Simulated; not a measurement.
# WO3 (P4/nmm): the dielectric response by several routes, part 2 of 2

Wanted: ε∞ of WO3 (P4/nmm) from perturbation theory, a sum over states and the RPA step of G0W0, with cost.

Linear response on LDA, plane waves, PAW. Known limits of the many-body steps: not at the basis limit; no spin-orbit coupling; coarse k mesh.

So far. Step 2 (Response to a homogeneous field): One over ε∞ averages 0.16, under the quarter of exact exchange in PBE0, which by this rule of thumb may open the gap too far. Step 3 (Independent-particle spectrum): The sum gives ε∞ = 7.99 and 5.82 without local fields.

The database entry behind the starting cell lists a temperature of 1200 K, so it need not match the best structure at ambient conditions.

**3. Independent-particle spectrum (continued)**

Level of this step: independent-particle optics on LDA, plane waves, PAW.

The ε₂ has structure finer than the step of the table below, so its rows give means over 1 eV, whole bins alone (the curve runs from 0 to 25 eV). Peaks (eV: height): xx=yy 1.9: 5.65, 5.2: 8.80, 9.2: 5.08; zz 4.3: 7.63, 9.2: 5.97, 17.9: 1.87.

Independent particles, no local fields, Gaussian width 0.2 eV. Table of ε₂ by photon energy; means over each step:

| photon energy (eV) | xx=yy | zz |
| --- | --- | --- |
| 1 | 0.125 | 1.2e-4 |
| 2 | 4.41 | 0.0180 |
| 3 | 6.07 | 1.33 |
| 4 | 7.59 | 6.30 |
| 5 | 7.72 | 6.46 |
| 6 | 2.16 | 4.87 |
| 7 | 1.48 | 3.42 |
| 8 | 2.42 | 4.17 |
| 9 | 4.54 | 5.51 |
| 10 | 3.02 | 3.19 |
| 11 | 1.77 | 1.79 |
| 12 | 1.45 | 1.35 |
| 13 | 1.62 | 1.85 |
| 14 | 1.50 | 1.90 |
| 15 | 1.22 | 1.31 |
| 16 | 0.961 | 0.916 |
| 17 | 1.10 | 0.957 |
| 18 | 1.65 | 1.62 |
| 19 | 1.52 | 1.29 |
| 20 | 1.32 | 0.985 |
| 21 | 1.26 | 1.11 |
| 22 | 1.09 | 1.02 |
| 23 | 1.01 | 0.842 |
| 24 | 1.01 | 0.910 |

The loss function has structure finer than the step of the table below, so its rows give means over 1 eV, whole bins alone (the curve runs from 0 to 25 eV). Peaks (eV: height): xx=yy 6.3: 1.55, 15.1: 0.686; zz 11.7: 0.716, 15.8: 0.904, 20.0: 1.06, 22.1: 1.05.

Independent particles, no local fields, Gaussian width 0.2 eV. Table of loss function by photon energy; means over each step:

| photon energy (eV) | xx=yy | zz |
| --- | --- | --- |
| 1 | 0.00124 | 3.1e-6 |
| 2 | 0.0425 | 3.8e-4 |
| 3 | 0.0585 | 0.0115 |
| 4 | 0.103 | 0.0645 |
| 5 | 0.119 | 0.120 |
| 6 | 0.525 | 0.188 |
| 7 | 0.207 | 0.198 |
| 8 | 0.188 | 0.177 |
| 9 | 0.182 | 0.169 |
| 10 | 0.339 | 0.293 |
| 11 | 0.564 | 0.546 |
| 12 | 0.572 | 0.647 |
| 13 | 0.513 | 0.438 |
| 14 | 0.549 | 0.511 |
| 15 | 0.670 | 0.753 |
| 16 | 0.595 | 0.833 |
| 17 | 0.400 | 0.505 |
| 18 | 0.396 | 0.470 |
| 19 | 0.583 | 0.688 |
| 20 | 0.615 | 0.844 |
| 21 | 0.663 | 0.607 |
| 22 | 0.823 | 0.898 |
| 23 | 0.765 | 0.809 |
| 24 | 0.878 | 0.725 |

**4. RPA screening from the G0W0 run**

Now the one-shot GW correction: screening in the RPA, then the self-energy of the levels asked for.

This step: G0W0 on LDA, plane waves, PAW.

Input file input.yaml:

```yaml
crystal:
  lattice:
    - [5.3031, 0.0, 0.0]
    - [0.0, 5.3031, 0.0]
    - [0.0, 0.0, 3.9348]
  atoms:
    - { symbol: W, position: [0.5, 0.0, 0.9336] }
    - { symbol: W, position: [0.0, 0.5, 0.0664] }
    - { symbol: O, position: [0.25, 0.75, 0.0] }
    - { symbol: O, position: [0.75, 0.75, 0.0] }
    - { symbol: O, position: [0.75, 0.25, 0.0] }
    - { symbol: O, position: [0.25, 0.25, 0.0] }
    - { symbol: O, position: [0.5, 0.0, 0.494] }
    - { symbol: O, position: [0.0, 0.5, 0.506] }
kpoints:
  mp_grid: { grid: [4, 4, 4] }
hamiltonian:
  xc: lda
scf:
  occupations: { method: fixed }
gw:
  n_empty_bands: 993
  ecut_chi: 250.0
  qp_bands: [v2, c2]
  qp_kpoints: band_edges
  screening: { model: contour_deformation }
```

Launch:

```sh
$ dft run input.yaml --threads 3 --pin off --max-ram 64512MiB --backend cuda --events-out ev --progress --plain --runs-dir out --devices 1 --max-vram 24GiB  # rebuilt from the run's record
```

Numbers of over 12 decimals in the logs are rounded to 6 here.

Log:

```text
GPUs: using 1 of 1 available (devices: 1).
[...]
GPU FFT provider: cuFFT
GPU libraries: cuBLAS 13.8.1, cuFFT 12.4.0, cuSOLVER 12.3.2
Crystal: 8 atoms, lattice volume = 110.658 Å³
Basis set: ecut = 420 eV, 2141 PW (Γ)
Bands: 40, of which v1, the nominal top of the filled ones, is band 32 counted from 1 (31 counted from 0)
Symmetry: 16 space group operations
[...]
k-points: 18 of 64
[...]
1    34      8.5945   -16.5338    -4.4483   -21.7934  0.7401     9.4250     9.4057  root
[...]
17    31      5.4428   -26.2231     4.2954   -21.4671  0.6945     4.9755     4.9822  root
    17    32      5.4428   -26.2231     4.2954   -21.4671  0.6945     4.9755     4.9822  root
    17    33      9.7279   -17.1731    -4.9329   -22.9577  0.7174    10.6068    10.5795  root
    17    34      9.7279   -17.1731    -4.9329   -22.9577  0.7174    10.6068    10.5795  root
[key lines of the parts left out:]
SCF converged after 8 iterations
Free energy (F): -23593.404395 eV
Fermi energy:    5.828319 eV
```

Wall time 86 s (1 × NVIDIA H100 80GB HBM3 (shared by 3 runs) with 3 threads of AMD EPYC 7R13 (Zen 3), shared host); peak memory 4.7 GiB.

This step gave:

```
bands summed                                 : 1025
RPA ε∞ on this mesh (eigenvalues)            : 4.645, 9.225, 9.225
plane waves in the screening matrix          : 979
G0W0 gap on the mesh                         : 1.571 eV
k of the valence top                         : 0, 0, -0.5
k of the conduction bottom                   : 0, 0, 0
starting gap on the mesh                     : 0.5165 eV
least direct G0W0 gap on the computed points : 1.579 eV
```

The gap on the mesh goes from 0.52 eV to 1.57 eV, a correction of +1.05 eV. Between the two edge states, bare exchange in place of the xc potential would open the gap by 9.71 eV, and correlation takes back 8.66 eV.

Mean over the mesh in bins of 0.25 1/Å. Static inverse dielectric function, diagonal against length of q+G:

| length of q+G (Å⁻¹) | static inverse dielectric function, diagonal |
| --- | --- |
| 0.30 | 0.176 |
| 0.52 | 0.252 |
| 0.99 | 0.388 |
| 1.26 | 0.474 |
| 1.75 | 0.608 |
| 2.00 | 0.663 |
| 2.49 | 0.748 |
| 2.75 | 0.784 |
| 3.26 | 0.837 |
| 3.50 | 0.856 |
| 4.00 | 0.887 |
| 4.25 | 0.900 |
| 4.75 | 0.922 |
| 5.01 | 0.931 |
| 5.50 | 0.946 |
| 5.75 | 0.953 |
| 6.25 | 0.964 |
| 6.50 | 0.969 |
| 7.00 | 0.977 |
| 7.25 | 0.980 |
| 7.75 | 0.986 |
| 7.99 | 0.988 |

**5. The values together**

Times are wall times on 1 × NVIDIA H100 80GB HBM3 (shared by 3 runs) with 3 threads of AMD EPYC 7R13 (Zen 3), shared host, good to a factor of about two.

| method | mesh | ε∞, low | middle | high | mean | time |
| --- | --- | --- | --- | --- | --- | --- |
| perturbation theory (local fields and xc kernel) | 4×4×6 (response on 1200 points) | 4.58 | 7.74 | 7.74 | 6.69 | 65 s |
| sum over states (no local fields) | 4×4×6 | 5.82 | 7.99 | 7.99 | 7.26 | 87 s |
| RPA with local fields, on the GW mesh | 4×4×4 | 4.64 | 9.22 | 9.22 | 7.70 | 86 s |

**6. What came out**

```
perturbation theory (local fields and xc kernel) : 4.58, 7.74, 7.74
sum over states (no local fields)                : 5.82, 7.99, 7.99
RPA with local fields, on the GW mesh            : 4.64, 9.22, 9.22
```

Mean Born effective charge: W1 10.01, O3 -3.80, O7 -2.41 e. The most distinct maxima of the ε₂ (xx=yy) lie at 1.9, 5.2 and 9.2 eV, the highest at 5.2 eV. Distinct peaks of the loss function (xx=yy) stand at 6.3 and 15.1 eV; the one at 6.3 eV is strongest. The sum without local fields gives 7.26 in the mean against 6.69 by perturbation theory; local fields lower ε∞ and the xc kernel gives part of it back, though the sum also carries the error of its own mesh. The RPA values on the 4×4×4 mesh average 1.15 times those of perturbation theory (means 7.70 and 6.69, which can hide unlike anisotropies). Without the xc kernel RPA should lie a little lower; it lies higher here. Perturbation theory sums its response on a denser mesh of its own, so the coarser sum of the GW run is the likely cause. LDA usually puts the gap too low, which tends to raise ε∞. Ions are clamped, so the lattice part of the static constant is not in these numbers.

[Paths, hosts, dates, memory and timing lines, banners, echoed tables and standing remarks are left out of the program output.]

[Logs are printed without paths, hosts, clocks, repeated set-up lines and the standing remarks that a program may print on its own settings, such as how far it seeks lower states.]

[Runs of the session that timed out or met a known fault of the program may be left out.]

[Cells called generated may have been cut or substituted from an entry of the Crystallography Open Database or the Materials Project.]

[Hosts, paths, dates, database ids (printed as entryN), source tags and the programs' standing remarks are cut or masked in the printed files.]
